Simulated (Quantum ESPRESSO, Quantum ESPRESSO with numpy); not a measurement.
## CdS (Hawleyite): gap against V/V0, fitted and tested on a withheld row

System: CdS (Hawleyite), 1 Cd and 1 S in the cell, space group F-43m. Cell as run: a = 4.076, b = 4.076, c = 4.076 Å, angles 60.0, 60.0, 60.0°, 2 atoms. From the study “CdS (Hawleyite): band edges against volume”.

Method: DFT LDA, scalar-relativistic, plane waves, GBRV ultrasoft pseudopotentials (Quantum ESPRESSO 7.5). Settings shared by all rows: cutoff 40 Ry, 6×6×6 k-mesh. A parabola through the 5 volumes nearest rest with the conduction minimum at Γ gives dE_g/dlnV = -2.00 eV at V/V0 = 1, and the pressures give a bulk modulus of 69 GPa there, so the gap moves by 29 meV/GPa. Semilocal functionals usually give gaps that are too small, and light masses that are too light along with them. Spin–orbit coupling is left out, which can shift and split bands of the heavier elements.

Symmetry fixes shape and sites; hole masses are thermal values and scatter by a few per cent.

The table, with one value held back:

| V/V0 | gap (eV) |
| --- | --- |
| 0.88 | 1.1401 |
| 0.91 | 1.0813 |
| 0.94 | 1.0216 |
| 0.96 | 0.9815 |
| 0.98 | 0.9413 |
| 1 | 0.9012 |
| 1.02 | ? |
| 1.04 | 0.8213 |
| 1.06 | 0.7818 |

Q: Fit the rows given and predict the gap at V/V0 = 1.02.

**Law.** While the same band edges bound the gap, it moves smoothly with the deformation; a parabola in u = ln(V/0.98) holds the slope and its change. In symbols, E_g = c0 + c1 u + c2 u², with gap in eV.

**Fit.** Least squares on 8 rows gives c0 = 0.941487, c1 = -1.95834 and c2 = -1.02546.

| V/V0 | u | computed | fit | computed − fit |
| --- | --- | --- | --- | --- |
| 0.88 | -0.10763 | 1.1401 | 1.14039 | -0.00029 |
| 0.91 | -0.074108 | 1.0813 | 1.08098 | 0.00032 |
| 0.94 | -0.041673 | 1.0216 | 1.02132 | 0.00028 |
| 0.96 | -0.020619 | 0.9815 | 0.98143 | 0.00007 |
| 0.98 | 0 | 0.9413 | 0.94149 | -0.00019 |
| 1 | 0.020203 | 0.9012 | 0.90150 | -0.00030 |
| 1.04 | 0.059423 | 0.8213 | 0.82149 | -0.00019 |
| 1.06 | 0.078472 | 0.7818 | 0.78150 | 0.00030 |

The slope at u = 0 is -1.96 eV per unit of ln V, the volume deformation potential of the gap.

**Prediction.** At V/V0 = 1.02, u = 0.040005, so the law predicts 0.86150 eV. The computed value is 0.8611 eV, 0.00040 below the prediction (under 0.1 % of it). The row lies between fitted rows, so this is an interpolation. The miss is 1.6 times the rms residual of the fit, 0.00026.

Measured cost of this study's runs, whether or not they are used above (Quantum ESPRESSO's pw.x, LDA, CdS, 2 atoms, cutoff 40 Ry), all on 4 MPI ranks of Arm Neoverse V2, shared host:

| run | k-mesh | dense mesh | runs | wall time |
| --- | --- | --- | --- | --- |
| SCF | 6×6×6 | – | 11 | 2.2 to 3 s each |
| cell relaxation | 6×6×6 | – | 1 | 9.8 s |
| states at fixed density | 14×14×14 | 14×14×14 | 8 | 9.2 to 9.3 s each |
| bands at fixed density | – | – | 18 | 4.8 to 11 s each |
| states at fixed density | 16×16×16 | 16×16×16 | 1 | 15 s |

Each time is that of one step. Some steps read the files of earlier runs, which need not all be listed here.

[Hosts, paths, dates, database ids (printed as entryN), source tags and the programs' standing remarks are cut or masked in the printed files.]
